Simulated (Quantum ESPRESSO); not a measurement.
# Mesh convergence of the electronic dielectric constant of zincblende BN: an exponential law from three coarse meshes

The electronic dielectric constant of a crystal sets its refractive index below the gap and the screening of charges by its electrons. Linear response gives it as a sum over wave vectors, and the cost grows with the number of mesh points. For zincblende BN, the cubic polymorph rather than the more familiar layered one, we ask whether meshes of 4, 6 and 8 divisions already fix the value on a mesh of 16 and the converged limit, and whether a power law would serve as well.

## What a uniform mesh leaves out

Without local fields, the dielectric constant of a cubic insulator with spin-paired bands is

$$\varepsilon=1+\langle f\rangle,\qquad f(\mathbf k)=\frac{4e^2}{\epsilon_0\Omega}\sum_{v,c}\frac{|\langle u_{c\mathbf k}|i\partial_{k_x}u_{v\mathbf k}\rangle|^2}{E_{c\mathbf k}-E_{v\mathbf k}},$$

where $\Omega$ is the cell volume, $v$ and $c$ run over filled and empty bands, and the brackets denote the average over the Brillouin zone. Since $f$ is periodic in $\mathbf k$, it can be expanded over the lattice vectors $\mathbf R$:

$$f(\mathbf k)=\sum_{\mathbf R}f_{\mathbf R}e^{i\mathbf k\cdot\mathbf R},\qquad f_{\mathbf R}=\frac{\Omega}{(2\pi)^3}\int_{\rm BZ}f(\mathbf k)e^{-i\mathbf k\cdot\mathbf R}\,d^3k .$$

The exact average is $f_{\mathbf 0}$. On the mesh $\mathbf k=\sum_i(n_i/N)\mathbf b_i$, with $\mathbf R=\sum_i m_i\mathbf a_i$, each exponential averages to a product of geometric sums,

$$\frac1{N^3}\sum_{\mathbf k}e^{i\mathbf k\cdot\mathbf R}=\prod_{i=1}^{3}\frac1N\sum_{n_i=0}^{N-1}e^{2\pi i n_im_i/N}.$$

Each factor is 1 if $N$ divides $m_i$ and 0 otherwise. The mesh error is therefore

$$\frac1{N^3}\sum_{\mathbf k}f(\mathbf k)-f_{\mathbf 0}=\sum_{\mathbf R\ne\mathbf 0}f_{N\mathbf R}.$$

Only the lattice vectors of the $N$-fold supercell contribute. Shifting the mesh by a fixed fraction of its step multiplies the terms by phases that do not depend on $N$.

## Why the error falls exponentially

As long as a gap separates filled from empty bands, the sum over both groups is analytic in $\mathbf k$, even where bands cross within a group. It remains so for complex $\mathbf k$ up to the nearest branch point, where a filled and an empty band meet, at a distance $\kappa$ from the real axis. For $\eta<\kappa$ we may move the integration to $\mathbf k-i\eta\hat{\mathbf R}$, because the side faces cancel by periodicity:

$$f_{\mathbf R}=e^{-\eta R}\,\frac{\Omega}{(2\pi)^3}\int_{\rm BZ}f(\mathbf k-i\eta\hat{\mathbf R})e^{-i\mathbf k\cdot\mathbf R}\,d^3k .$$

The remaining integral is bounded, so $f_{\mathbf R}$ falls essentially as $e^{-\kappa R}$.

A two-band model shows what sets $\kappa$. With the band separation $\sqrt{E_g^2+4\hbar^2v^2k^2}$, the branch point lies at $k=iE_g/(2\hbar v)$. Expansion at small $k$ gives the reduced mass $\mu=E_g/(4v^2)$, and hence $\kappa=\sqrt{\mu E_g}/\hbar$. A small gap or light masses thus call for fine meshes. The gap that matters is the direct one, although the smallest gap of zincblende BN is indirect.

Three approximations now give a usable law. We keep only the shortest supercell vectors, of length $Na$; we treat the power of $N$ in front of the exponential as constant; and we take local fields and self-consistency to pass the error on linearly. Then

$$\varepsilon(N)=\varepsilon_\infty+Aq^N,\qquad q=e^{-\kappa a}.$$

Here $\varepsilon_\infty$ is the limit of infinite $N$; in the names of the tabulated quantities the same subscript marks the electronic, high-frequency constant.

For three meshes $N_1$, $N_1+h$ and $N_1+2h$, with values $\varepsilon_1,\varepsilon_2,\varepsilon_3$, the differences are

$$\delta_1=Aq^{N_1}(q^h-1),\qquad \delta_2=Aq^{N_1+h}(q^h-1),$$

so that $\rho=\delta_2/\delta_1=q^h$. The error left on the third mesh is $Aq^{N_1+2h}=-\delta_2\rho/(1-\rho)$, which gives

$$\varepsilon_\infty=\varepsilon_3+\frac{\delta_2\,\rho}{1-\rho}.$$

For $\rho\to0$ the third mesh is already converged; for $\rho\to1$ the extrapolation loses its meaning.

## The three meshes of BN

Starting structures of one or more of the runs were taken from the Materials Project.

| quantity | symbol | value | unit | origin |
| --- | --- | --- | --- | --- |
| ε∞ on the mesh of 4×4×4 points | $\varepsilon(4)$ | 5.126 | – | computed [1] |
| ε∞ on the mesh of 6×6×6 points | $\varepsilon(6)$ | 4.603 | – | computed [1] |
| ε∞ on the mesh of 8×8×8 points | $\varepsilon(8)$ | 4.521 | – | computed [1] |
| shortest lattice vector of the primitive cell | $a$ | 2.532 | Å | from the cell |

[1] Computed: Quantum ESPRESSO 7.5, DFT LDA, scalar-relativistic, plane waves, PseudoDojo norm-conserving pseudopotentials.

The differences and their ratio are

$$\delta_1=4.603-5.126=-0.523,\qquad \delta_2=4.521-4.603=-0.082,$$

$$\rho=\frac{-0.082}{-0.523}=0.157 .$$

The values fall from above because these meshes give too much weight to points of small direct gap, where $f$ is large. The limit is

$$\varepsilon_\infty=4.521+\frac{(-0.082)\times0.157}{1-0.157}=4.506 .$$

With $4.521-4.506=0.015$ as the error left at $N=8$, the fitted law reads

$$\varepsilon(N)=4.506+0.015\times0.157^{(N-8)/2}.$$

At $N=16$ the exponent is 4 and the last term is of order $10^{-5}$, so

$$\varepsilon(16)=4.506 .$$

The decay constant follows from $h=2$ and $a=2.532$ Å:

$$\kappa=-\frac{\ln0.157}{2\times2.532\ \text{Å}}=0.366\ \text{Å}^{-1}.$$

This is an effective value, since three points cannot separate the exponential from its prefactor or from the farther shells of supercell vectors.

Setting the error equal to a thousandth of the limit gives the number of divisions needed for that accuracy:

$$N_{0.1\%}=8+\frac{2\ln(0.001\times4.506/0.015)}{\ln0.157}=9.3,$$

which means 10 divisions in practice.

## The rival power law

If the integrand stayed finite at an isolated point but tended to different values from different directions, the mesh cells around that point would carry an error in proportion to their share of the zone, $1/N^3$. We therefore try $\varepsilon(N)=\varepsilon_\infty'+A_3/N^3$ through the two finest fitted meshes:

$$A_3=\frac{0.082}{1/6^3-1/8^3}=30.6,$$

$$\varepsilon_{\rm pow}(16)=4.521-30.6\left(\frac1{8^3}-\frac1{16^3}\right)=4.469 .$$

| step | symbol | value | unit |
| --- | --- | --- | --- |
| first difference | $\delta_1$ | −0.523 | – |
| second difference | $\delta_2$ | −0.082 | – |
| ratio | $\rho$ | 0.157 | – |
| limit | $\varepsilon_\infty$ | 4.506 | – |
| predicted value at N = 16 | $\varepsilon(16)$ | 4.506 | – |
| decay constant | $\kappa$ | 0.366 | 1/Å |
| amplitude of a 1/N³ law through the two finest fitted meshes | $A_3$ | 30.6 | – |
| its prediction at N = 16 | $\varepsilon_{\rm pow}(16)$ | 4.469 | – |
| divisions at which the exponential law leaves an error of a thousandth of the limit | $N_{0.1\%}$ | 9.3 | – |

## Against the finer meshes

The reference is the full linear-response calculation on the withheld mesh, at the same LDA level as the fitted values. It tests the convergence with the mesh, not the distance of LDA from experiment.

| quantity | this estimate | held against | unit | estimate less reference |
| --- | --- | --- | --- | --- |
| ε∞ at N = 16, exponential law | 4.506 | 4.506 (a) | – | 0 |
| ε∞ at N = 16, 1/N³ law | 4.469 | 4.506 (a) | – | −0.037 |

(a) Full calculation of the withheld mesh, by Quantum ESPRESSO 7.5, DFT LDA, scalar-relativistic, plane waves, PseudoDojo norm-conserving pseudopotentials.

The exponential law agrees with the withheld value to the last printed digit. Rounding of the three inputs can move the extrapolated limit by about one unit in that digit.

Because the exponential term has died out by $N=16$, this agreement confirms the limit but hardly tests the rate of decay. The meshes in between do that better.

Further members of the series, neither fitted nor withheld (the law needs three equally spaced meshes) (computed: Quantum ESPRESSO 7.5, DFT LDA, scalar-relativistic, plane waves, PseudoDojo norm-conserving pseudopotentials):

| N | ε∞ |
| --- | --- |
| 10 | 4.508 |
| 12 | 4.507 |
| 14 | 4.506 |

At $N=10$ the computed value lies 0.002 above that at $N=16$. The law leaves $0.015\times0.157$, also about 0.002, and the accuracy of a thousandth is reached where predicted. Beyond that mesh, the remaining changes are too close to the rounding to test the rate.

The $1/N^3$ law comes out too low by 0.037. From $N=8$ to $N=16$ it predicts a fall of 0.052, while the full calculation falls by 0.015. Freeing the exponent would not remove the bias. Any power can be written as a mixture of exponentials,

$$N^{-p}=\frac1{\Gamma(p)}\int_0^\infty t^{p-1}e^{-Nt}\,dt,\qquad p>0,$$

in which the slow ones survive longest, so the ratio of successive differences rises with $N$. A power law drawn through the same three values must therefore predict a larger remaining fall than the exponential with its constant ratio. For this gapped crystal the exponential form is the one supported by both the derivation and the finer meshes.

Wall times in the study that this comes from, which may hold more runs than are used here (LDA, BN, 2 atoms, cutoff 92 Ry), all on 4 MPI ranks of Arm Neoverse V1, shared host:

| program | run | k-mesh | wall time |
| --- | --- | --- | --- |
| Quantum ESPRESSO's pw.x | SCF | 12×12×12 | 3.9 s |
| Quantum ESPRESSO's pw.x | SCF | 4×4×4 | 1.3 s |
| Quantum ESPRESSO's ph.x | phonons by linear response (altered settings) | 4×4×4 | 5.2 s |
| Quantum ESPRESSO's pw.x | SCF | 6×6×6 | 1.6 s |
| Quantum ESPRESSO's ph.x | phonons by linear response (altered settings) | 6×6×6 | 8.6 s |
| Quantum ESPRESSO's pw.x | SCF | 8×8×8 | 2.1 s |
| Quantum ESPRESSO's ph.x | phonons by linear response (altered settings) | 8×8×8 | 16 s |
| Quantum ESPRESSO's pw.x | SCF | 10×10×10 | 3.2 s |
| Quantum ESPRESSO's ph.x | phonons by linear response (altered settings) | 10×10×10 | 22 s |
| Quantum ESPRESSO's ph.x | phonons by linear response | 12×12×12 | 33 s |
| Quantum ESPRESSO's pw.x | SCF | 14×14×14 | 5.2 s |
| Quantum ESPRESSO's ph.x | phonons by linear response | 14×14×14 | 47 s |
| Quantum ESPRESSO's pw.x | SCF | 16×16×16 | 7.7 s |
| Quantum ESPRESSO's ph.x | phonons by linear response | 16×16×16 | 66 s |

Each time is that of one step. Some steps read the files of earlier runs, which need not all be listed here.
